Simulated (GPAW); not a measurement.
# Bands by layer and vacuum level of bilayer T-TiS2, part 3 of 4

Wanted: the bands by layer, the work function or ionisation potential, and valence spectra of bilayer T-TiS2.

GPAW 26.7.0; DFT, PBE, PAW datasets of GPAW, plane waves, scalar-relativistic.

So far, work function, upper face (eV): step 3 (relaxation) 5.83.

## 4. Bands by layer

The main run: bands along the zone's path, each state's share in the top and middle regions, the DOS and the planar potential.

File run.py:

```python
import json
import numpy as np
from ase import Atoms
from ase.parallel import paropen
from gpaw import GPAW, PW, FermiDirac, Mixer, MixerDif, setup_paths

atoms = Atoms(['S', 'Ti', 'S', 'S', 'Ti', 'S'],
              cell=[[3.425742, 0.0, 0.0], [-1.712871, 2.966779, 0.0], [0.0, 0.0, 23.878947]],
              scaled_positions=[[0.666667, 0.333333, 0.686698], [0.333333, 0.666667, 0.627298], [0.0, -0.0, 0.56798], [0.666667, 0.333333, 0.431968], [0.333333, 0.666667, 0.372628], [0.0, -0.0, 0.313255]],
              pbc=(True, True, True))
params = dict(mode=PW(420),
              xc='PBE',
              kpts={'size': (12, 12, 1), 'gamma': True},
              occupations=FermiDirac(0.05),
              nbands=-8,
              maxiter=200,
              txt='gs.txt',
              mixer=Mixer(0.05, 8, 80))
atoms.calc = calc = GPAW(**params)
atoms.get_potential_energy()
ef = calc.get_fermi_level()
nk, ns = len(calc.get_ibz_k_points()), calc.get_number_of_spins()
out = dict(free=atoms.get_potential_energy(force_consistent=True), ef=ef, nel=calc.get_number_of_electrons(), cell=atoms.cell[:], frac=atoms.get_scaled_positions(wrap=False),
           eig=[[calc.get_eigenvalues(k, s) for k in range(nk)] for s in range(ns)], forces=atoms.get_forces(apply_constraint=False))
out['v'] = calc.get_electrostatic_potential().mean(axis=(0, 1))
out['site_potential'] = calc.get_atomic_electrostatic_potentials()
dos = calc.dos(shift_fermi_level=False)
e = ef + np.arange(-30, 12, 0.05)
out['e'], out['dos'] = e - ef, dos.raw_dos(e, width=0.15)
kpts = [[0.333333, 0.333333, 0.0], [0.316667, 0.316667, 0.0], [0.3, 0.3, 0.0], [0.283333, 0.283333, 0.0], ..., [0.35, 0.3, 0.0]]  # list cut here
bands = calc.fixed_density(kpts=kpts, symmetry='off', txt='bands.txt', convergence={'bands': -2})
out['band_e'] = [[bands.get_eigenvalues(k, s) for k in range(len(kpts))] for s in range(ns)]
bands.write('bands.gpw', mode='all')
with paropen('out.json', 'w') as f:
    json.dump(out, f, default=lambda a: a.tolist())
```

Started as:

```sh
OMP_NUM_THREADS=1 mpirun -n 4 gpaw python run.py > run.log
```

Numbers of over 12 decimals in the logs are rounded to 6 here.

Output:

```text
__  _  _
 | _ |_)|_||  |
 |__||  | ||/\| - 26.7.0

units:  Angstrom and eV
cores:  4
OpenMP: True

Versions:

Paths:

Git-hashes:

OMP_NUM_THREADS: 1

Environment variables:
  GPAW_CPUPY:          False
  GPAW_DEBUG:          False
  GPAW_MPI_BACKEND:    cgpaw
  GPAW_MPI_OPTIONS:    None
  GPAW_NO_C_EXTENSION: False
  GPAW_NO_GPU_MPI:     False
  GPAW_TRACE:          False
  GPAW_USE_GPUS:       False

Input parameters:
  mode=PW(ecut=420.0),
  kpts=MonkhorstPack(size=(12, 12, 1), gamma=True),
  maxiter=200,
  mixer=Pulay(name='pulay', nmaxold=8, beta=0.05, weight=80, sigma=0.015, g_ss=None),
  nbands=-8,
  occupations=Occupations(name='fermi-dirac', width=0.05, fixmagmom=False),
  xc=XC(name='PBE')

Diagonalizing LCAO Hamiltonian
Converting LCAO to pw mode

            S

         Ti

       S

            S
         Ti

       S

Atoms  # Å, Bohr magnetons
|   | symbol |         x |        y |         z |    initial magnetic moments |
|---|--------|-----------|----------|-----------|-----------------------------|
| 0 |      S |  1.712873 | 0.988925 | 16.397625 | ( 0.0000,  0.0000,  0.0000) |
| 1 |     Ti | -0.000002 | 1.977854 | 14.979216 | ( 0.0000,  0.0000,  0.0000) |
| 2 |      S |  0.000000 | 0.000000 | 13.562764 | ( 0.0000,  0.0000,  0.0000) |
| 3 |      S |  1.712873 | 0.988925 | 10.314941 | ( 0.0000,  0.0000,  0.0000) |
| 4 |     Ti | -0.000002 | 1.977854 |  8.897964 | ( 0.0000,  0.0000,  0.0000) |
| 5 |      S |  0.000000 | 0.000000 |  7.480200 | ( 0.0000,  0.0000,  0.0000) |

Unit cell  # Å
| periodic |         x |        y |         z |   lengths |     angles |
|----------|-----------|----------|-----------|-----------|------------|
|      yes |  3.425742 | 0.000000 |  0.000000 |  3.425742 |  90.000000 |
|      yes | -1.712871 | 2.966779 |  0.000000 |  3.425741 |  90.000000 |
|      yes |  0.000000 | 0.000000 | 23.878947 | 23.878947 | 120.000005 |

Number of symmetries: 1
Symmetry operations  # r_c * U_cc + t_c -> r_c
|   | kind |            matrix            |
|---|------|------------------------------|
| 0 |  E   |  1, 0, 0,  0, 1, 0,  0, 0, 1 |

BZ-sampling:
  Number of BZ points: 144
  Number of IBZ points: 74

  Monkhorst-Pack size: [12, 12, 1]
  Monkhorst-Pack shift: [0.041667, 0.041667, 0.0]

K-points  # in reciprocal-cell coordinates
|     |                                coordinates |     weight |
|-----|--------------------------------------------|------------|
|   0 | ( -0.00000000,  -0.00000000,   0.00000000) | 0.00694444 |
|   1 | ( -0.00000000,   0.08333333,   0.00000000) | 0.01388889 |
|   2 | ( -0.00000000,   0.16666667,   0.00000000) | 0.01388889 |
|   3 | ( -0.00000000,   0.25000000,   0.00000000) | 0.01388889 |
|   4 | ( -0.00000000,   0.33333333,   0.00000000) | 0.01388889 |
|   5 | ( -0.00000000,   0.41666667,   0.00000000) | 0.01388889 |
|   6 | ( -0.00000000,   0.50000000,   0.00000000) | 0.00694444 |
|   7 | (  0.08333333,  -0.41666667,   0.00000000) | 0.01388889 |
|   8 | (  0.08333333,  -0.33333333,   0.00000000) | 0.01388889 |
|   9 | (  0.08333333,  -0.25000000,   0.00000000) | 0.01388889 |
| ... |                                            |            |
|  73 | (  0.50000000,   0.50000000,   0.00000000) | 0.00694444 |

Plane wave coefficients: 4758
Cutoff: 420.0 eV

Spin-components: 1 (collinear spins)
Bands:           32
Projectors:      32
Spin-degeneracy: 2
Datatype:        complex128

  Storage: CPU
  Wave functions: 179_854_336 bytes (44_963_584 per core)
  Projectors: 146_131_648 bytes (36_532_912 per core)

Parallelization:
  kpt:    4
  domain: 1
  band:   1

Density:
  Valence electrons: 48.0
  Components: 1
  Grid points: [ 18  18 120]
  Charge: 0.0  # |e|

Potential:
  Grid points: [ 18  18 120]

species:
  S:
    name:    Sulfur
    Z:       16.0
    valence: 6
    core:    10
    charge:  0.0  # [|e|]
    file:    S.PBE.gz
    compensation charges:
      type: gauss
      rc: 0.24  # [Å]
      lmax: 2
    cutoffs:
      filter: 1.77  # [Å]
      core: 1.66  # [Å]
    projectors
    | kind |    occ | energy [eV] | rcut [Å] |
    |------|--------|-------------|----------|
    |   3s |  2.000 |     -17.254 |    0.974 |
    |   3p |  4.000 |      -7.008 |    0.979 |
    |    s |        |       9.957 |    0.974 |
    |    p |        |      20.203 |    0.979 |
    |    d |        |       0.000 |    0.900 |

    Using partial waves for S as LCAO basis

  Ti:
    name:    Titanium
    Z:       22.0
    valence: 12
    core:    10
    charge:  0.0  # [|e|]
    file:    Ti.PBE.gz
    compensation charges:
      type: gauss
      rc: 0.38  # [Å]
      lmax: 2
    cutoffs:
      filter: 2.23  # [Å]
      core: 1.02  # [Å]
    projectors
    | kind |    occ | energy [eV] | rcut [Å] |
    |------|--------|-------------|----------|
    |   3s |  2.000 |     -62.623 |    1.270 |
    |   4s |  2.000 |      -4.466 |    1.270 |
    |   3p |  6.000 |     -38.862 |    1.058 |
    |   4p |  0.000 |      -1.466 |    1.058 |
    |   3d |  2.000 |      -4.258 |    1.058 |
    |    d |        |      22.953 |    1.058 |

    Using partial waves for Ti as LCAO basis

Reference energy: -89878.508154  # eV

eigensolver:
  PPCG
  Converge bands: occupied
  niter=2

density mixing:
  Pulay-Mixer
  Linear mixing parameters: 0.05
  Old densities: 8
  Fourier metric: weight=80, sigma=0.015

occupation numbers:
  Fermi-Dirac:
    width: 0.0500  # eV

poisson solver:
  ecut: 3360.0  # eV

xc functional:
  name: PBE with 2 nearest neighbor stencil

Initialization done in: 3.634 s

convergence criteria:
- Maximum [total energy] change in last 3 cyles: 0.0005 eV / valence electron
- Maximum integral of absolute [dens]ity change: 0.0001 electrons / valence electron
- Maximum integral of absolute [eigenst]ate change: 4e-08 eV^2 / valence electron
maximum number of iterations: 200

SCF iterations
|iter     |     time |      energy | eigst |  dens |
|---------|----------|-------------|-------|-------|
|iter:   1|       0s |  -39.076786 | +0.08 |       |
|iter:   2|       6s |  -38.529627 | -1.43 | -1.02 |
|iter:   3|      12s |  -37.578666 | -0.74 | -1.10 |
|iter:   4|      19s |  -37.586974 | -1.57 | -1.34 |
|iter:   5|      26s |  -37.393094 | -1.20 | -1.34 |
|iter:   6|      32s |  -37.413329 | -1.72 | -1.63 |
|iter:   7|      38s |  -37.384268 | -2.55 | -1.60 |
|iter:   8|      45s |  -37.381676 | -2.66 | -2.20 |
|iter:   9|      51s |  -37.381538c| -4.08 | -2.75 |
|iter:  10|      58s |  -37.381506c| -4.91 | -2.79 |
|iter:  11|      64s |  -37.381513c| -4.30 | -2.83 |
|iter:  12|      71s |  -37.381502c| -5.32 | -3.38 |
|iter:  13|      77s |  -37.381488c| -5.88 | -3.63 |
|iter:  14|      84s |  -37.381498c| -6.38 | -3.67 |
|iter:  15|      90s |  -37.381495c| -6.82 | -3.86 |
|iter:  16|      97s |  -37.381494c| -7.50c| -4.06c|

Converged in 16 steps
SCF loop duration: 103.292 s (6.456 s/step)
Energy contributions relative to reference atoms: (reference = -89878.508154)

Energy contributions:
  Kinetic:          37.068785
  Coulomb:         -42.892199
  Zero:              0.352526
  External:          0.000000
  Xc:              -31.907629
  Entropy:          -0.005953
  Spinorbit:         0.000000
  ----------------------------
  Free energy:     -37.384470
  Extrapolated:    -37.381494

dipole moment: (-12.336052, -18.270637, -0.000198)  # |e|*Ang

Fermi level: -0.305
Eigenvalues  # (at kpt = [-0.000, -0.000, 0.000])
| band index |      eig [eV] | occ [0-2] |
|------------|---------------|-----------|
|          0 |       -58.017 |     2.000 |
|        ... |               |           |
|         14 |        -3.069 |     2.000 |
|         15 |        -3.069 |     2.000 |
|         16 |        -3.060 |     2.000 |
|         17 |        -3.060 |     2.000 |
|         18 |        -2.036 |     2.000 |
|         19 |        -1.229 |     2.000 |
|         20 |        -0.332 |     1.264 |
|         21 |        -0.332 |     1.264 |
|         22 |        -0.296 |     0.903 |
|         23 |        -0.296 |     0.903 |
|         24 |         0.146 |     0.000 |
|         25 |         0.146 |     0.000 |
|         26 |         0.150 |     0.000 |
|         27 |         0.150 |     0.000 |
|         28 |         0.723 |     0.000 |
|         29 |         0.977 |     0.000 |
|        ... |               |           |
|         31 |         3.259 |     0.000 |

No gap
No difference between direct/indirect transitions

Forces  # eV/Ang
|        x |        y |        z |
|----------|----------|----------|
| -0.00001 |  0.00001 |  0.02372 |  # S    0
|  0.00000 | -0.00000 |  0.00010 |  # Ti   1
|  0.00001 | -0.00000 |  0.01091 |  # S    2
| -0.00001 |  0.00001 | -0.01463 |  # S    3
|  0.00000 | -0.00000 |  0.00649 |  # Ti   4
|  0.00001 | -0.00000 | -0.02888 |  # S    5

Force computation time: 0.540  # s

timing:  # [seconds]
  Total:  169.236  # ━━━━━━━━━━━━━━━━━━━━━━━━━━━━━━━━━━━━━━━━━━━━━━━━━━━━━━━━
  Init:     3.184  # ━
  SCF:    103.292  # ━━━━━━━━━━━━━━━━━━━━━━━━━━━━━━━━━━
  Forces:   0.540  #

Max RSS: 362.980  # MiB
```

The job ended after 2.9 min (4 MPI ranks of Arm Neoverse V1, shared host).

Numbers from this step:

```yaml
fermi_energy: -0.3053 eV
work_function_upper_face: 5.832 eV
work_function_lower_face: 5.832 eV
dos_at_the_fermi_level: 0.713 states/eV/cell
```

A(k,E), total over k along the path and E. Zero: Fermi level.

Ten even steps from '0' (0.0 eV⁻¹) to '9' (8.7 eV⁻¹), each cell a mean:
```
555434445434334553211122211245
112344444685246410000000013321
000000000115962234432111231000
000000000004851000012333200000
000000001145145210000000000000
000000233662225564200000000000
000024225520002525675433100000
001330142102221120023433542000
354113332000000021000122255543
977666433322322346444444434689
123663342256665212433555567521
014112323310001331232000000320
441125653100000035543222222144
987774222222222222342222223369
012100000222222210013200001430
000000000000000000000243443000
000000000000000000000000000000
000000000000000000000000000000
000000000000000000000000000000
000000000000000000000000000000
000000000000000000000000000000
000000000000000000000000000000
```
Columns: k along the path (Å⁻¹) from 0 to 2.89; rows upwards: E (eV) from -7.7 to 1.40.

A(k,E), top over k along the path and E. Zero: Fermi level.

Values in eV⁻¹, 12 rows by 16 columns, each cell a mean:
```
1.28 1.38 1.50 1.57 1.63 1.74 1.04 1.41 1.36 0.73 0.43 0.49 0.58 0.56 1.04 1.25
0.08 0.09 0.14 0.26 0.35 0.68 2.32 1.33 0.79 0.87 0.86 0.82 0.81 0.80 0.22 0.08
0.04 0.04 0.05 0.18 0.45 1.24 0.93 1.38 0.86 0.33 0.12 0.13 0.15 0.07 0.04 0.04
0.05 0.10 0.58 0.68 1.12 0.97 0.45 0.61 1.05 1.20 1.28 0.93 0.78 0.26 0.07 0.05
1.02 0.89 0.54 0.93 0.74 0.16 0.37 0.23 0.46 0.28 0.30 0.67 0.82 1.33 1.17 1.04
1.29 1.63 1.73 1.07 0.87 1.29 1.62 1.52 0.96 1.29 1.14 1.44 1.51 1.53 1.57 1.28
0.65 0.63 0.66 1.37 1.07 0.45 0.12 0.22 0.85 1.16 1.08 0.45 0.31 0.30 0.51 0.67
1.59 1.37 1.18 0.57 0.62 0.69 0.54 0.62 0.72 0.61 0.86 0.62 0.54 0.59 0.91 1.57
0.07 0.08 0.05 0.04 0.05 0.16 0.33 0.25 0.08 0.04 0.08 0.60 0.70 0.70 0.47 0.08
0.02 0.02 0.02 0.02 0.02 0.02 0.02 0.02 0.02 0.02 0.02 0.03 0.06 0.04 0.03 0.02
0.01 0.01 0.01 0.01 0.01 0.01 0.01 0.01 0.01 0.01 0.01 0.01 0.01 0.01 0.01 0.01
0.01 0.01 0.01 0.01 0.01 0.01 0.01 0.01 0.01 0.01 0.01 0.01 0.01 0.01 0.01 0.01
```
Columns: k along the path (Å⁻¹) from 0 to 2.89; rows upwards: E (eV) from -7.7 to 1.40.

A(k,E), middle over k along the path and E. Zero: Fermi level.

Ten even steps from '_' (0.00 eV⁻¹) to '@' (3.03 eV⁻¹), each cell a mean:
```
....::::::::::------::--::--::----::..__________________....
______....::::::::--==::..::==::..__________________::..____
______________________::----....::::::::....____..::________
______________________==@@**____________....::::..__________
________________....==++..==++::..__________________________
____________::----++**::::::++++++==::______________________
________::==::::++**::______::++--++**##++====--..__________
____..==--__..--::..__..::......::____::--==----++==::______
--====....------::______________::..______..::::::++++====--
@@##**++**++==--::::::::::::::::--**------======----==**%%@@
..::--****------..::--========::..::==----======++**##++::..
__..==....::::..::::..________::::..::::..____________--::__
====......++==--::______________::--====--::::::::::....====
@@##**####==::::::..............::::----::::::::::::----**@@
__..::..__________..::......::::..____..--::________..==--__
__________________________________________::==----==--______
____________________________________________________________
____________________________________________________________
____________________________________________________________
____________________________________________________________
____________________________________________________________
____________________________________________________________
```
Columns: k along the path (Å⁻¹) from 0 to 2.89; rows upwards: E (eV) from -7.7 to 1.40.

Peaks of A(k,E) at the labelled points: for each region the eleven nearest the zero at most, each over 6 % of that point's highest, and the highest may be left out; weight and spread sum the levels within three half widths or 0.3 eV, so near peaks share levels. Peaks of the spectral function, the first 40 of 66 rows:

```
point  weight on  E (eV)  A (1/eV)  weight near the peak  rms spread of levels (eV)
    K      total   -4.08     15.97                     6                      0.079
    K      total   -2.68     5.895                     4                      0.105
    K      total   -2.44     12.41                     6                      0.132
    K      total   -2.32     11.19                     5                      0.083
    K      total     1.1     8.314                     2                      0.003
    K        top   -4.08     5.153                 1.803                      0.074
    K        top   -2.68      1.72                 1.162                      0.106
    K        top   -2.42     3.852                 1.876                      0.132
    K        top   -2.32     3.795                 1.586                      0.081
    K        top     1.1     3.513                 0.847                      0.003
    K     middle   -4.16     5.154                 2.064                      0.084
    K     middle   -2.68     2.241                 1.512                      0.104
    K     middle   -2.44     4.255                 2.024                      0.131
    K     middle     1.1     0.753                 0.175                      0.003
    Γ      total   -4.78     4.128                     1                          0
    Γ      total    -4.3     4.103                     1                          0
    Γ      total   -2.76     15.94                     4                      0.004
    Γ      total   -1.74     4.133                     1                          0
    Γ      total   -0.92     4.228                     1                          0
    Γ      total       0     15.56                     4                      0.018
    Γ      total    0.46      16.4                     4                      0.002
    Γ      total    1.02     4.701                     2                      0.127
    Γ      total    1.28     4.564                     2                      0.127
    Γ        top   -4.78     1.327                  0.32                          0
    Γ        top    -4.3     1.549                  0.38                          0
    Γ        top   -2.76     5.619                  1.41                      0.004
    Γ        top   -1.74     1.317                 0.318                          0
    Γ        top   -0.92     1.345                 0.318                          0
    Γ        top       0     4.311                 1.087                      0.018
    Γ        top    0.46     6.918                 1.707                      0.002
    Γ        top    1.02     1.643                 0.649                      0.127
    Γ        top    1.28     1.401                 0.649                      0.127
    Γ     middle   -4.78     1.327                 0.325                          0
    Γ     middle    -4.3     0.928                 0.223                          0
    Γ     middle   -2.76      3.81                 0.955                      0.004
    Γ     middle   -1.74     1.267                 0.309                          0
    Γ     middle   -0.92      1.28                 0.303                          0
    Γ     middle       0     6.243                 1.649                      0.018
    Γ     middle    0.46     1.618                 0.353                      0.002
    Γ     middle    1.04     1.068                 0.542                      0.125
```

[end of part 3 of 4]

[Logs are printed without paths, hosts, clocks, repeated set-up lines and the standing remarks that a program may print on its own settings, such as how far it seeks lower states.]

[Hosts, paths, dates, database ids (printed as entryN), source tags and the programs' standing remarks are cut or masked in the printed files.]

[Maps of the electrostatic potential energy from the unnamed code leave out the sawtooth potential of an applied field or a dipole correction, so their vacuum need not be flat; work functions include it.]
